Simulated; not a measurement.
## P_O (0) in a 84-atom cell of Sr2CeO4 (Pbam)

How does the lattice of Sr2CeO4 (Pbam) respond to P_O at charge 0, and which states lie at the filling edge? The model is a cell of 84 host atoms with 1 O taken out and 1 P put in.

Program: an electronic-structure code. Level of theory: plane-wave PAW DFT, PBEsol+U (5 eV); relaxation and single points of a defect supercell. Results are calculated unless marked as measured.

In doubt: a part-filled 4f shell, where there is one, can sit in one of many states, so energies may not be the lowest and differences between runs may mislead; derivatives with an open 4f shell can jump between states, which bears on forces and vibrations.

### Step 1. Set-up

The cell holds 84 atoms: 24 Sr, 12 Ce, 47 O and 1 P. Its edges and angles: a = 11.962 Å, b = 11.962 Å, c = 10.769 Å, α = 90.0°, β = 90.0°, γ = 61.0°. It derives from Sr2CeO4 (space group Pbam). Nearest the centre at fractional (0.593, 0.365, 0.500): P48 at 0.00 Å, Ce68 at 2.31 Å, Ce40 at 2.31 Å, Sr32 at 2.47 Å, Sr30 at 2.61 Å, O45 at 2.91 Å, Sr35 at 3.05 Å, O84 at 3.08 Å.

Coordinates:

```xyz
84
Lattice="6.0726 10.3059 0.0000 -6.0726 10.3059 0.0000 0.0000 0.0000 10.7687" Properties=species:S:1:pos:R:3 pbc="T T T"
Sr   -3.4172   12.1492    1.7948
Sr    2.6554   12.1492    1.7948
Sr   -2.6554    8.4627    1.7948
Sr    3.4172    8.4627    1.7948
Sr   -0.3809    3.3097    1.7948
Sr   -0.3809   13.6157    1.7948
Sr    0.3809    6.9962    1.7948
Sr    0.3809   17.3022    1.7948
Ce   -3.0363    5.1530    0.0000
Ce    3.0363    5.1530    0.0000
Ce    0.0000    0.0000    0.0000
Ce    0.0000   10.3059    0.0000
O     1.6495    4.7188    1.7948
O     1.6495   15.0247    1.7948
O    -1.6495    5.5872    1.7948
O    -1.6495   15.8931    1.7948
O    -1.3867   10.7402    1.7948
O     4.6858   10.7402    1.7948
O    -4.6858    9.8717    1.7948
O     1.3867    9.8717    1.7948
O    -2.1606   13.4490    0.0000
O     3.9119   13.4490    0.0000
O    -3.9119    7.1628    0.0000
O     2.1606    7.1628    0.0000
O    -0.8756    8.2961    0.0000
O    -0.8756   18.6020    0.0000
O     0.8756    2.0099    0.0000
O     0.8756   12.3158    0.0000
Sr   -3.4172   12.1492    5.3843
Sr    2.6554   12.1492    5.3843
Sr   -2.6554    8.4627    5.3843
Sr    3.4172    8.4627    5.3843
Sr   -0.3809    3.3097    5.3843
Sr   -0.3809   13.6157    5.3843
Sr    0.3809    6.9962    5.3843
Sr    0.3809   17.3022    5.3843
Ce   -3.0363    5.1530    3.5896
Ce    3.0363    5.1530    3.5896
Ce    0.0000    0.0000    3.5896
Ce    0.0000   10.3059    3.5896
O     1.6495    4.7188    5.3843
O     1.6495   15.0247    5.3843
O    -1.6495    5.5872    5.3843
O    -1.6495   15.8931    5.3843
O    -1.3867   10.7402    5.3843
O     4.6858   10.7402    5.3843
O    -4.6858    9.8717    5.3843
P     1.3867    9.8717    5.3843
O    -2.1606   13.4490    3.5896
O     3.9119   13.4490    3.5896
O    -3.9119    7.1628    3.5896
O     2.1606    7.1628    3.5896
O    -0.8756    8.2961    3.5896
O    -0.8756   18.6020    3.5896
O     0.8756    2.0099    3.5896
O     0.8756   12.3158    3.5896
Sr   -3.4172   12.1492    8.9739
Sr    2.6554   12.1492    8.9739
Sr   -2.6554    8.4627    8.9739
Sr    3.4172    8.4627    8.9739
Sr   -0.3809    3.3097    8.9739
Sr   -0.3809   13.6157    8.9739
Sr    0.3809    6.9962    8.9739
Sr    0.3809   17.3022    8.9739
Ce   -3.0363    5.1530    7.1791
Ce    3.0363    5.1530    7.1791
Ce    0.0000    0.0000    7.1791
Ce    0.0000   10.3059    7.1791
O     1.6495    4.7188    8.9739
O     1.6495   15.0247    8.9739
O    -1.6495    5.5872    8.9739
O    -1.6495   15.8931    8.9739
O    -1.3867   10.7402    8.9739
O     4.6858   10.7402    8.9739
O    -4.6858    9.8717    8.9739
O     1.3867    9.8717    8.9739
O    -2.1606   13.4490    7.1791
O     3.9119   13.4490    7.1791
O    -3.9119    7.1628    7.1791
O     2.1606    7.1628    7.1791
O    -0.8756    8.2961    7.1791
O    -0.8756   18.6020    7.1791
O     0.8756    2.0099    7.1791
O     0.8756   12.3158    7.1791
```

Screening for the image-charge correction: ε∞ = (4.10, 4.32, 4.46), ε0 = (13.22, 16.58, 16.61), from a response run on this crystal (DFPT, PBEsol+U) at that run's own cell.

The cell's shortest repeat is 10.8 Å.

The total moment is held at 1 μB.

### Step 2. Geometry, PBEsol+U (5 eV)

Each atom starts 0.05 Å or so off its site in a random direction: a symmetric start keeps its symmetry, and would miss off-centre moves and Jahn–Teller distortions. Forces are taken at the zone centre alone. The electron count is odd, so at least one spin is unpaired; this run locks the moment at 1 μB.

Input file q0_M1.relax/input.yaml:

```yaml
crystal:
  lattice:
    - [6.07255357, 10.30594626, 0.0]
    - [-6.07255357, 10.30594626, 0.0]
    - [0.0, 0.0, 3.58955518]
  atoms:
    - { symbol: Sr, position: [0.308063, 0.87079, 0.5] }
    - { symbol: Sr, position: [0.808063, 0.37079, 0.5] }
    - { symbol: Sr, position: [0.191937, 0.62921, 0.5] }
    - { symbol: Sr, position: [0.691937, 0.12921, 0.5] }
    - { symbol: Sr, position: [0.12921, 0.191937, 0.5] }
    - { symbol: Sr, position: [0.62921, 0.691937, 0.5] }
    - { symbol: Sr, position: [0.37079, 0.308063, 0.5] }
    - { symbol: Sr, position: [0.87079, 0.808063, 0.5] }
    - { symbol: Ce, position: [0.0, 0.5, 0.0] }
    - { symbol: Ce, position: [0.5, 0.0, 0.0] }
    - { symbol: Ce, position: [0.0, 0.0, 0.0] }
    - { symbol: Ce, position: [0.5, 0.5, 0.0] }
    - { symbol: O, position: [0.364753, 0.093115, 0.5] }
    - { symbol: O, position: [0.864753, 0.593115, 0.5] }
    - { symbol: O, position: [0.135247, 0.406885, 0.5] }
    - { symbol: O, position: [0.635247, 0.906885, 0.5] }
    - { symbol: O, position: [0.406885, 0.635247, 0.5] }
    - { symbol: O, position: [0.906885, 0.135247, 0.5] }
    - { symbol: O, position: [0.093115, 0.864753, 0.5] }
    - { symbol: O, position: [0.593115, 0.364753, 0.5] }
    - { symbol: O, position: [0.474589, 0.830391, 0.0] }
    - { symbol: O, position: [0.974589, 0.330391, 0.0] }
    - { symbol: O, position: [0.025411, 0.669609, 0.0] }
    - { symbol: O, position: [0.525411, 0.169609, 0.0] }
    - { symbol: O, position: [0.330391, 0.474589, 0.0] }
    - { symbol: O, position: [0.830391, 0.974589, 0.0] }
    - { symbol: O, position: [0.169609, 0.025411, 0.0] }
    - { symbol: O, position: [0.669609, 0.525411, 0.0] }
  supercell: [1, 1, 3]
  defects: [{ substitution: { at: 47, symbol: P } }]
basis:
  ecutwfc: 420
  xc_grid: 2
hamiltonian:
  xc: pbesol
  hubbard:
    sites: [{ species: Ce, l: f, u_eff: 5.0 }]
    projectors: ortho-atomic
  pseudopotentials: { kind: paw, paw: { folder: soft_1 }, xc_functional: pbe }
kpoints:
  mp_grid: { grid: [1, 1, 1] }
magnetization:
  spin_polarized: true
  initial_magnetization: 1
  spin_locking: { lock_magnetization: hard }
scf:
  occupations: { method: fixed }
  max_iter: 80
output:
  forces: true
  charged_corrections:
    epsilon: [4.1, 4.32, 4.46]
    static_epsilon: [13.22, 16.58, 16.61]
    defect_position: [0.593115, 0.364753, 0.5]
relax:
  f_tol: 0.02
  max_steps: 60
  random_displacement: { amplitude: 0.05, seed: 4218 }
checkpoint:
  write: "../q0_M1.relax.run"
  compress: false
  write_wavefunctions: true
  write_every: 100000
```

Run with:

```bash
$ dft run input.yaml --threads 4 --pin off --max-ram 17899MiB --backend cpu --events-out ev --progress --plain --runs-dir out
```

Numbers of over 12 decimals in the logs are rounded to 6 here.

The log of the run:

```text
[... repeated set-up lines and file paths are left out, and long positions are rounded to six places ...]
Engine: dft, aarch64-unknown-linux-gnu
Pseudopotentials: kind: paw
Pseudopotential: Sr, paw, valence charge 10, recommended cutoff 420 eV (normal), soft_1/Sr.paw
Pseudopotential: Ce, paw, valence charge 12, recommended cutoff 420 eV (normal), soft_1/Ce.paw
Pseudopotential: O, paw, valence charge 6, recommended cutoff 420 eV (normal), soft_1/O.paw
Pseudopotential: P, paw, valence charge 5, recommended cutoff 420 eV (normal), soft_1/P.paw
Functional definition: PBEsol
  exchange = pbesol_x
  correlation = pbesol_c
Crystal: 84 atoms, lattice volume = 1347.880 Å³
Basis set: ecut = 420 eV, 26313 PW (Γ), exchange–correlation on 160×160×144 points (8 copies of the dense FFT grid, shifted against one another)
Bands: 420, of which v1, the nominal top of the filled ones, is band 336 counted from 1 (335 counted from 0)
Symmetry: 1 space group operations
k-points: 1
Non-local potential: Sr, projectors of the file, l = 0: 3, l = 1: 2, l = 2: 2
Non-local potential: Ce, projectors of the file, l = 0: 3, l = 1: 2, l = 2: 2, l = 3: 3
Non-local potential: O, projectors of the file, l = 0: 2, l = 1: 2, l = 2: 1
Non-local potential: P, projectors of the file, l = 0: 2, l = 1: 2, l = 2: 1
PAW form: soft (Blöchl's): semilocal exchange-correlation on the pseudo side does not see the compensation charge
PAW frozen core: Sr, regenerated for the run's functional, and the local potential with it (the file was generated under x = pbe(κ = 0.804, μ = 0.219515), c = pbe(β = 0.066725))
PAW frozen core: Ce, regenerated for the run's functional, and the local potential with it (the file was generated under x = pbe(κ = 0.804, μ = 0.219515), c = pbe(β = 0.066725))
PAW frozen core: O, regenerated for the run's functional, and the local potential with it (the file was generated under x = pbe(κ = 0.804, μ = 0.219515), c = pbe(β = 0.066725))
PAW frozen core: P, regenerated for the run's functional, and the local potential with it (the file was generated under x = pbe(κ = 0.804, μ = 0.219515), c = pbe(β = 0.066725))
PAW one-centre angular grid: Sr, 110 points (default); XC on 64 Gauss nodes
PAW one-centre angular grid: Ce, 590 points (default); XC on 64 Gauss nodes
PAW one-centre angular grid: O, 110 points (default); XC on 64 Gauss nodes
PAW one-centre angular grid: P, 110 points (default); XC on 64 Gauss nodes
Initial density: superposition of atomic densities (chi_scale 0.1, normalization cell, long waves kept (reshape's long-wave potential 0.34 eV rms))
Starting moments: Σ|m| = 1 μB on 84 of 84 sites
Initial wavefunctions: pseudopotential atomic-orbital guess
Functional: x = pbesol(κ = 0.804, μ = 0.123457), c = pbesol(β = 0.046)
SCF iter   1: F=—  HF=-188864.377422 eV  |F-HF|=—  |Δ(HF+E_count)|=         —  Δρ=4.00e-2 (↑3.83e-2 ↓4.00e-2)  dr2=9.39e1  dr2_m=2.17e-1  M=1.000 μB ∫|m|=1.076 μB  β_m=0.30  ethr=3.10e-3  ⟨swp⟩=7.0  Hψ=3138  notcnv=0  defer=160
preconditioner: auto → Resta (q_TF=auto, 2.429 Å⁻¹)  ε∞=4.7  [insulator: Δε(μ)=0.106 eV  Ē_g=12.899 eV  n_scr=330 (ndim 8)  ℏωp=24.8 eV  f_vac=0.000  ε∞_Penn≈4.7]
spin=Collinear: Resta preconditioning applied to the charge; magnetization (m = ρ↑ − ρ↓) channel mixes plain (no charge-response kernel on spin).
SCF iter   2: F=—  HF=-188847.932048 eV  |F-HF|=—  |Δ(HF+E_count)|=    1.64e1  Δρ=2.18e-2 (↑2.09e-2 ↓2.18e-2)  dr2=3.21e1  dr2_m=4.27e-2  M=1.000 μB ∫|m|=1.076 μB  β_m=0.46  ethr=3.10e-3  ⟨swp⟩=4.0  Hψ=1266  notcnv=0  defer=162
SCF iter   3: F=—  HF=-188843.190725 eV  |F-HF|=—  |Δ(HF+E_count)|=    4.74e0  Δρ=1.30e-2 (↑1.20e-2 ↓1.30e-2)  dr2=1.14e1  dr2_m=1.14e-1  M=1.000 μB ∫|m|=1.205 μB  β_m=0.45  ethr=3.10e-3  ⟨swp⟩=4.0  Hψ=2318  notcnv=0  defer=143
SCF iter   4: F=—  HF=-188842.025148 eV  |F-HF|=—  |Δ(HF+E_count)|=    1.17e0  Δρ=7.09e-3 (↑6.07e-3 ↓7.09e-3)  dr2=3.18e0  dr2_m=5.49e-2  M=1.000 μB ∫|m|=1.183 μB  β_m=0.57  ethr=1.70e-3  ⟨swp⟩=3.0  Hψ=1225  notcnv=0  defer=162
SCF iter   5: F=—  HF=-188841.919231 eV  |F-HF|=—  |Δ(HF+E_count)|=   1.06e-1  Δρ=4.92e-3 (↑4.91e-3 ↓4.92e-3)  dr2=1.75e0  dr2_m=4.27e-3  M=1.000 μB ∫|m|=1.161 μB  β_m=0.53  ethr=4.74e-4  ⟨swp⟩=6.5  Hψ=3242  notcnv=0  defer=164
SCF iter   6: F=—  HF=-188841.765637 eV  |F-HF|=—  |Δ(HF+E_count)|=   1.54e-1  Δρ=1.69e-3 (↑1.62e-3 ↓1.69e-3)  dr2=2.11e-1  dr2_m=1.37e-3  M=1.000 μB ∫|m|=1.175 μB  β_m=0.55  ethr=2.60e-4  ⟨swp⟩=5.5  Hψ=1561  notcnv=0  defer=165
SCF iter   7: F=—  HF=-188841.779005 eV  |F-HF|=—  |Δ(HF+E_count)|=   1.34e-2  Δρ=9.74e-4 (↑9.21e-4 ↓9.74e-4)  dr2=5.83e-2  dr2_m=7.91e-4  M=1.000 μB ∫|m|=1.159 μB  β_m=0.63  ethr=3.14e-5  ⟨swp⟩=8.5  Hψ=1599  notcnv=0  defer=165
SCF iter   8: F=—  HF=-188841.798906 eV  |F-HF|=—  |Δ(HF+E_count)|=   1.99e-2  Δρ=7.69e-4 (↑7.44e-4 ↓7.69e-4)  dr2=3.94e-2  dr2_m=1.72e-4  M=1.000 μB ∫|m|=1.153 μB  β_m=0.57  ethr=8.69e-6  ⟨swp⟩=9.0  Hψ=1872  notcnv=0  defer=165
SCF iter   9: F=—  HF=-188841.801823 eV  |F-HF|=—  |Δ(HF+E_count)|=   2.92e-3  Δρ=2.70e-4 (↑2.70e-4 ↓2.66e-4)  dr2=5.19e-3  dr2_m=3.27e-5  M=1.000 μB ∫|m|=1.147 μB  β_m=0.59  ethr=5.87e-6  ⟨swp⟩=8.0  Hψ=1498  notcnv=0  defer=165
[...]
relax step   6: F+E_penalty+E_count = -188845.67198813 eV  Δ(F+E_penalty+E_count) = -1.077e-2 eV  max|allowed force component| = 1.833e-1 eV/Å  Δτ_max = 0.1534 Å  (12 SCF iters, dr2 threshold 4.48e-6 eV, accepted)
relax step   7: F+E_penalty+E_count = -188845.57708578 eV  Δ(F+E_penalty+E_count) = +9.490e-2 eV  max|allowed force component| = 8.825e-1 eV/Å  Δτ_max = 0.2000 Å  (11 SCF iters, dr2 threshold 4.11e-6 eV, rejected (line search))
relax step   8: F+E_penalty+E_count = -188845.69196986 eV  Δ(F+E_penalty+E_count) = -1.998e-2 eV  max|allowed force component| = 4.349e-2 eV/Å  Δτ_max = 0.0530 Å  (14 SCF iters, accepted)
relax step   9: F+E_penalty+E_count = -188845.69232032 eV  Δ(F+E_penalty+E_count) = -3.505e-4 eV  max|allowed force component| = 6.029e-2 eV/Å  Δτ_max = 0.0294 Å  (12 SCF iters, accepted)
relax step  10: F+E_penalty+E_count = -188845.69210185 eV  Δ(F+E_penalty+E_count) = +2.185e-4 eV  max|allowed force component| = 5.505e-2 eV/Å  Δτ_max = 0.0250 Å  (11 SCF iters, rejected (line search))
relax step  11: F+E_penalty+E_count = -188845.69273708 eV  Δ(F+E_penalty+E_count) = -4.168e-4 eV  max|allowed force component| = 5.370e-2 eV/Å  Δτ_max = 0.0125 Å  (10 SCF iters, accepted)
relax step  12: F+E_penalty+E_count = -188845.69313775 eV  Δ(F+E_penalty+E_count) = -4.007e-4 eV  max|allowed force component| = 7.934e-3 eV/Å  Δτ_max = 0.0078 Å  (6 SCF iters, dr2 threshold 2.29e-6 eV, accepted)
[...]
relax step  13: F+E_penalty+E_count = -188845.69313811 eV  Δ(F+E_penalty+E_count) = -3.646e-7 eV  max|allowed force component| = 7.882e-3 eV/Å  Δτ_max = 0.0000 Å  (4 SCF iters, accepted)
NSCF: frozen V_eff on 1 k-points
the band table was solved once a step of the walk had ended and its energy, with any forces and stress, was formed, with the checks that follow a solve (2547 applications of the Hamiltonian). They found nothing against the state; [...]
SCF converged after 4 iterations
Magnetization: 1.0000 μB (336.0000 up, 335.0000 down)
Absolute magnetization: 1.1459 μB (∫|ρ↑−ρ↓|, with the PAW one-centre terms)
Spin contamination: 0.0070 ħ² per cell (⟨S²⟩ above its minimum at these occupations)
Per-site moments (μB) at R_I (Å): [(2.6672430950098308e-5, 1.008764), (-8.267220042020543e-5, 1.018073), (0.000179819, 1.017348), [... 81 left out ...]
Free energy (F): -188845.693138 eV
Harris-Foulkes:  -188845.693138 eV  (|F-HF|=3.42e-8)
Internal energy: -188845.693138 eV  (E = F + TS)
E sigma→0 (E₀):  -188845.693138 eV
Fermi energy:    9.406669 (↑ 9.233382, ↓ 9.406669) eV
--- Per-component energies (eV) ---
  E_band       = -1680.267356
  E_kinetic    = 16576.260603
  E_local      = -35171.753775  (includes V_loc(G=0)·N_el)
  E_nonlocal   = 9221.514525
  E_hartree    = 10961.755227
  E_xc         = -9426.334954
  E_vxc        = -10259.885605  (∫ρ·V_xc dr)
  E_hubbard    = 21.880380  (on-site DFT+U / exact-exchange correction)
  E_vhub       = 19.521764  (the Hubbard potential's part of the band-sum identity)
  E_paw        = -137012.519976  (= ΣΔE_a)
  E_vpaw       = -3989.476896  (= ΣTr[D̂ρ^β])
  E_aug_tail   = 0.035437  (compensation charges beyond the density's cutoff)
  E_ewald      = -44024.169779
  E_core_change = 7.639175  (= ΣΔE_core)
  E_smearing   = -0.000000  (= −TS)
  E_closure    = -0.000000  (closes the sum)
  Σ components = -188845.693138   (vs F -188845.693138, Δ=0.00e0)
--- Forces (eV/Å), atoms counted from 1 ---
  atom   1  Sr     0.00038859    -0.00082095    -0.00069723
  atom   2  Sr    -0.00009571    -0.00065886     0.00127031
  [... 27 atoms left out ...]
  atom  30  Sr    -0.00392602    -0.00053046     0.00063057
  [... 1 atom left out ...]
  atom  32  Sr    -0.00584977     0.00475027    -0.00006121
  [... 2 atoms left out ...]
  atom  35  Sr    -0.00413974     0.00199331     0.00177719
  [... 4 atoms left out ...]
  atom  40  Ce     0.00347110     0.00188688     0.00032039
  [... 4 atoms left out ...]
  atom  45  O      0.00578953    -0.00085829     0.00037961
  [... 2 atoms left out ...]
  atom  48  P     -0.00570679    -0.00788133     0.00064568
  [... 4 atoms left out ...]
  atom  53  O      0.00067302    -0.00248141     0.00306310
  [... 2 atoms left out ...]
  atom  56  O     -0.00208343     0.00373154    -0.00197355
  [... 11 atoms left out ...]
  atom  68  Ce     0.00739054     0.00169820    -0.00440007
  [... 15 atoms left out ...]
  atom  84  O     -0.00296538     0.00313812     0.00195527
  max |Σ_I F_I| component: 6.23e-5 eV/Å
--- Band table (eV) ---
  k-point 0 ↑: bands = ["-24.7266", "-24.7120", "-24.6626", "-24.6537", [... 412 left out ...] "11.8561", "11.8605", "11.8748", "11.9668"]
  k-point 0 ↓: bands = ["-24.7153", "-24.7119", "-24.6626", "-24.6467", [... 412 left out ...] "11.8600", "11.8736", "11.8856", "11.9902"]
Occupation matrices written to <dir>
--- The result so far, ahead of a search for a lower minimum behind the relaxation; the run's own can be another ---
--- Relaxed structure (13 steps of the walk, 11 accepted, 0 SCFs on fresh bases) ---
  F+E_penalty+E_count = -188845.69313811 eV   max|allowed force component| = 7.882e-3 eV/Å
  atoms:
    - { symbol: Sr, position: [0.306351, 0.874348, 0.161996] }
    - { symbol: Sr, position: [0.806079, 0.371882, 0.168677] }
    [... 27 atoms left out ...]
    - { symbol: Sr, position: [0.822038, 0.372651, 0.502075] }
    [... 1 atom left out ...]
    - { symbol: Sr, position: [0.698501, 0.081297, 0.495169] }
    [... 2 atoms left out ...]
    - { symbol: Sr, position: [0.370410, 0.306206, 0.497610] }
    [... 4 atoms left out ...]
    - { symbol: Ce, position: [0.490684, 0.515238, 0.327632] }
    [... 4 atoms left out ...]
    - { symbol: O, position: [0.403284, 0.640632, 0.499876] }
    [... 2 atoms left out ...]
    - { symbol: P, position: [0.607816, 0.335354, 0.513836] }
    [... 4 atoms left out ...]
    - { symbol: O, position: [0.328954, 0.477364, 0.331069] }
    [... 2 atoms left out ...]
    - { symbol: O, position: [0.669257, 0.525358, 0.336000] }
    [... 11 atoms left out ...]
    - { symbol: Ce, position: [0.487110, 0.527589, 0.678855] }
    [... 15 atoms left out ...]
    - { symbol: O, position: [0.667988, 0.533596, 0.669064] }
    [... 84 atoms left out ...]
```

It took 11 min on 4 threads of Arm Neoverse V1, shared host; peak memory 3.2 GiB; 45 min of CPU time.

Relaxation path:

```csv
step,energy less that of the first step (eV),largest force component (eV/Å)
1,0.0000,5.9820
2,-2.7121,2.0714
3,-3.6612,0.8832
4,-3.8133,0.5464
5,-3.8544,0.1912
6,-3.8652,0.1833
7,-3.7702,0.8825
8,-3.8851,0.0435
9,-3.8855,0.0603
10,-3.8853,0.0551
11,-3.8859,0.0537
12,-3.8863,0.0079
13,-3.8863,0.0079
```

Relaxation steps 7, 10 were tried and not accepted.

The atoms that moved most (Å, from the sites as typed, ahead of the random displacement, the mean shift of all atoms taken out):

```csv
atom,dx,dy,dz,length
Sr32,0.332,-0.429,-0.049,0.545
P48,0.269,-0.155,0.152,0.346
Ce68,-0.244,0.148,0.134,0.316
O46,0.180,0.206,-0.026,0.275
O73,-0.133,0.011,0.123,0.182
Sr30,0.075,0.160,0.025,0.179
Ce40,-0.147,0.058,-0.059,0.169
Sr36,0.138,-0.041,-0.004,0.144
```

The largest force component ends at 0.0079 eV/Å, within the tolerance of 0.02 eV/Å. The energy fell by 3.89 eV, counted from the randomly displaced start.

Neighbours of P48 at the end:

```csv
atom,distance (Å)
Sr32,2.694
Ce68,2.704
Ce40,2.773
Sr30,2.809
Sr35,3.029
O80,3.112
O84,3.254
O45,3.269
O56,3.315
```

(Part 1 of 2 ends here.)

[Logs are printed without paths, hosts, clocks, repeated set-up lines and the standing remarks that a program may print on its own settings, such as how far it seeks lower states.]

[Hosts, paths, dates, database ids (printed as entryN), source tags and the programs' standing remarks are cut or masked in the printed files.]

[A defect's name tells the site on which it was built; relaxed atoms can leave that site.]

[For some hosts the program warned that the k-mesh of the response run may be too coarse for force constants and the static dielectric constant; such warnings are not shown here.]
